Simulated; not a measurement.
# Where H_P puts its levels in the gap of BP (F-43m), part 2 of 2

Aim: at which Fermi levels does H_P in BP (F-43m) change its charge? The model is a cell of 54 host atoms with 1 P taken out and 1 H put in.

Place-levels on r2SCAN runs: charge-transition levels and formation energies with image-charge correction and potential alignment at the atomic sites; PAW set soft_1.

So far. Step 3 (place-levels, r2SCAN): Under r2SCAN the gap is 1.41 eV, (+3/+2) 0.00 (with band filling), (+2/+1) -0.27 (outside the gap) (with band filling), (+1/0) 0.32, (0/−1) 1.14 eV.

## Step 3: place-levels, r2SCAN (continued)

Limit set by the element alone; other compounds of these elements are not counted. Chemical potentials from the elements' reference states: B 0.00 eV, P -0.97 eV, H 0.00 eV. Formation energy by charge state (B-rich; gap 1.41 eV):

| charge | at valence top (eV) | at conduction bottom (eV) | correction included (eV) |
| --- | --- | --- | --- |
| +3 | 3.77 | 8.00 | -1.10 |
| +2 | 3.77 | 6.59 | -0.14 |
| +1 | 3.50 | 4.91 | -0.19 |
| 0 | 3.82 | 3.82 | 0.00 |
| −1 | 4.96 | 3.55 | 0.58 |

Fermi level (eV), lowest formation energy (eV) and a bar from the least value:
```
     0.00       3.50 
     0.13       3.63 ############
     0.26       3.76 ########################
     0.38       3.82 ##############################
     0.51       3.82 ##############################
     0.64       3.82 ##############################
     0.77       3.82 ##############################
     0.90       3.82 ##############################
     1.02       3.82 ##############################
     1.15       3.81 #############################
     1.28       3.68 #################
     1.41       3.55 #####
```

Limit set by the element alone; other compounds of these elements are not counted. Chemical potentials from the elements' reference states: P 0.00 eV, B -0.97 eV, H 0.00 eV. Formation energy by charge state (P-rich; gap 1.41 eV):

| charge | at valence top (eV) | at conduction bottom (eV) | correction included (eV) |
| --- | --- | --- | --- |
| +3 | 4.74 | 8.96 | -1.10 |
| +2 | 4.74 | 7.56 | -0.14 |
| +1 | 4.47 | 5.88 | -0.19 |
| 0 | 4.79 | 4.79 | 0.00 |
| −1 | 5.93 | 4.52 | 0.58 |

(Fermi level (eV), lowest formation energy (eV)): (0.00, 4.47), (0.13, 4.60), (0.26, 4.72), (0.38, 4.79), (0.51, 4.79), (0.64, 4.79), (0.77, 4.79), (0.90, 4.79), (1.02, 4.79), (1.15, 4.78), (1.28, 4.65), (1.41, 4.52)

## Step 4: Levels against the band edges, PBEsol

PBEsol on the same structure is run to see how far the result rests on the functional, though not on the errors that semilocal functionals share.

qm1_M1.pbesol/input.yaml reads:

```yaml
crystal:
  checkpoint: "../qm1_M1.relax.run"
  host: checkpoint
total_charge: -1
basis:
  ecutwfc: 420
  xc_grid: 2
hamiltonian:
  xc: pbesol
  pseudopotentials: { kind: paw, paw: { folder: soft_1 }, xc_functional: pbe }
kpoints:
  mp_grid: { grid: [2, 2, 2], shift: [0.5, 0.5, 0.5] }
magnetization:
  spin_polarized: true
  initial_magnetization: 1
  spin_locking: { lock_magnetization: hard }
scf:
  occupations: { method: fermi_dirac, width: 0.01 }
  max_iter: 80
output:
  forces: true
  eigenvalues: true
  charged_corrections:
    epsilon: 9.31
    static_epsilon: 9.42
    defect_position: [0.25, 0.583333, 0.583333]
  eigenstates: { localisation: true }
  populations: true
  efg: {}
checkpoint:
  write: "../qm1_M1.pbesol.run"
  compress: false
  write_wavefunctions: false
  write_every: 100000
```

The job ended after 91 s (4 threads of Arm Neoverse V1, shared host; peak memory 2.4 GiB).

levels.pbesol.yaml reads:

```yaml
host:
  run: host.pbesol.run
states: [qm1_M1.pbesol.run, q0.pbesol.run, qp1_M1.pbesol.run, qp2.pbesol.run, qp3_M1.pbesol.run, q0_M2.pbesol.run, qp2_M2.pbesol.run]
geometry_from:
  qm1_M1.pbesol.run: qm1_M1.relax.run
  q0.pbesol.run: q0.relax.run
  qp1_M1.pbesol.run: qp1_M1.relax.run
  qp2.pbesol.run: qp2.relax.run
  qp3_M1.pbesol.run: qp3_M1.relax.run
  q0_M2.pbesol.run: q0_M2.relax.run
  qp2_M2.pbesol.run: qp2_M2.relax.run
  host.pbesol.run: host.relax.run
chemical_potentials:
  P:
    energy: -740.035429
    dataset: "<sha256 of the dataset>"
  H:
    energy: -15.609228
    dataset: "<sha256 of the dataset>"
```

Run with:

```bash
$ dft place-levels levels.pbesol.yaml -- --threads 4 --pin off --max-ram 7536MiB
```

Numbers of over 12 decimals in the logs are rounded to 6 here.

The program printed:

```text
[...]
(+1/0) 0.114 eV above the valence edge, 1.013 eV under the conduction edge
(0/-1) 1.280 eV above the valence edge, in the conduction band
[...]
formation energy of charge +3: +4.729 eV with the Fermi level at the valence edge
formation energy of charge +2: +4.729 eV with the Fermi level at the valence edge
formation energy of charge +1: +4.579 eV with the Fermi level at the valence edge
formation energy of charge 0: +4.693 eV with the Fermi level at the valence edge
formation energy of charge -1: +5.973 eV with the Fermi level at the valence edge
  edges by pbesol, gap 1.127 eV; the host is sampled to repeats of 19.25 Å
[... the lines on each state left out ...]
```

The job ended after 0.41 s (4 threads).

Under PBEsol the gap is 1.13 eV, (+3/+2) 0.00 (with band filling), (+2/+1) -0.15 (outside the gap) (with band filling), (+1/0) 0.11, (0/−1) 1.28 (outside the gap) eV; the stage before (r2SCAN) gave a gap of 1.41 eV and levels within 0.21 eV of these.

## Step 5: Cost and result

Levels between neighbouring charges, in eV above each run's own valence top:

|  | gap (eV) | (+3/+2) | (+2/+1) | (+1/0) | (0/−1) | CPU time a state at this stage (restarts are quicker than cold starts) |
| --- | --- | --- | --- | --- | --- | --- |
| r2SCAN, 2×2×2 shifted mesh | 1.41 | 0.00 | -0.27 | 0.32 | 1.14 | 3.3 min |
| PBEsol on r2SCAN structures, 2×2×2 shifted mesh | 1.13 | 0.00 | -0.15 | 0.11 | 1.28 | 4.4 min |

## Step 6: Results

| Property | Result |
| --- | --- |
| gap of the host | 1.41 eV (r2SCAN) |
| level (plus 3/plus 2) | 0.00 eV above the valence top, not a change between lowest states (-1.36 eV above the valence top without the band-filling term) |
| level (plus 2/plus 1) | 0.27 eV below the valence top, not a change between lowest states (-0.44 eV above the valence top without the band-filling term) |
| level (plus 1/0) | 0.32 eV above the valence top |
| level (0/minus 1) | 1.14 eV above the valence top |
| lowest of the charges placed, just above the valence top (0.02 eV) | +1 |
| lowest of the charges placed, just below the conduction bottom (0.02 eV) | −1 |
| lowest formation energy at mid-gap of the charges run, B-rich | 3.82 eV |
| lowest formation energy at mid-gap of the charges run, P-rich | 4.79 eV |

What this shows: Of the charges placed (−1, 0, +1, +2 and +3), the lowest changes at 0.32 eV (+1/0) and 1.14 eV (0/−1) above the valence top, in a gap of 1.41 eV. (0/−1) lies nearer to a band edge than the share of the finite-size correction in it (0.58 eV), and that correction holds for a localised charge alone. Charges below −1 were not placed, so these runs say nothing of levels that involve them. States placed: +3 at 1 μB; +2 at 0 μB and 2 μB; +1 at 1 μB; 0 at 0 μB and 2 μB; −1 at 1 μB. Other spin states or structures, where not listed, weren't placed. The program finds carriers beyond a band edge of the host and adds a band-filling term at charge +2 (-0.17 eV) and +3 (-1.53 eV); steps to such a charge show no bound level, and a defect level inside a band would be read the same way. At charge −1 and 0 the atom put in ends up to 0.8 Å from its starting place, so the name tells the start alone and the levels can join different sites. H is taken at its element; compounds, which aren't counted here, bound the chemical potentials and would shift these formation energies. The program doubts the alignment of potentials for at least one state, a sign that the cell is small. Limits: r2SCAN makes the gap too small and tends to spread out bound carriers.

[Logs are printed without paths, hosts, clocks, repeated set-up lines and the standing remarks that a program may print on its own settings, such as how far it seeks lower states.]

[Hosts, paths, dates, database ids (printed as entryN), source tags and the programs' standing remarks are cut or masked in the printed files.]

[Where a table of states has a column of steps, it counts the stored structures, which are thinned; the runs took as many ionic steps or more.]

[A defect's name tells the site on which it was built; relaxed atoms can leave that site.]

[For some hosts the program warned that the k-mesh of the response run may be too coarse for force constants and the static dielectric constant; such warnings are not shown here.]
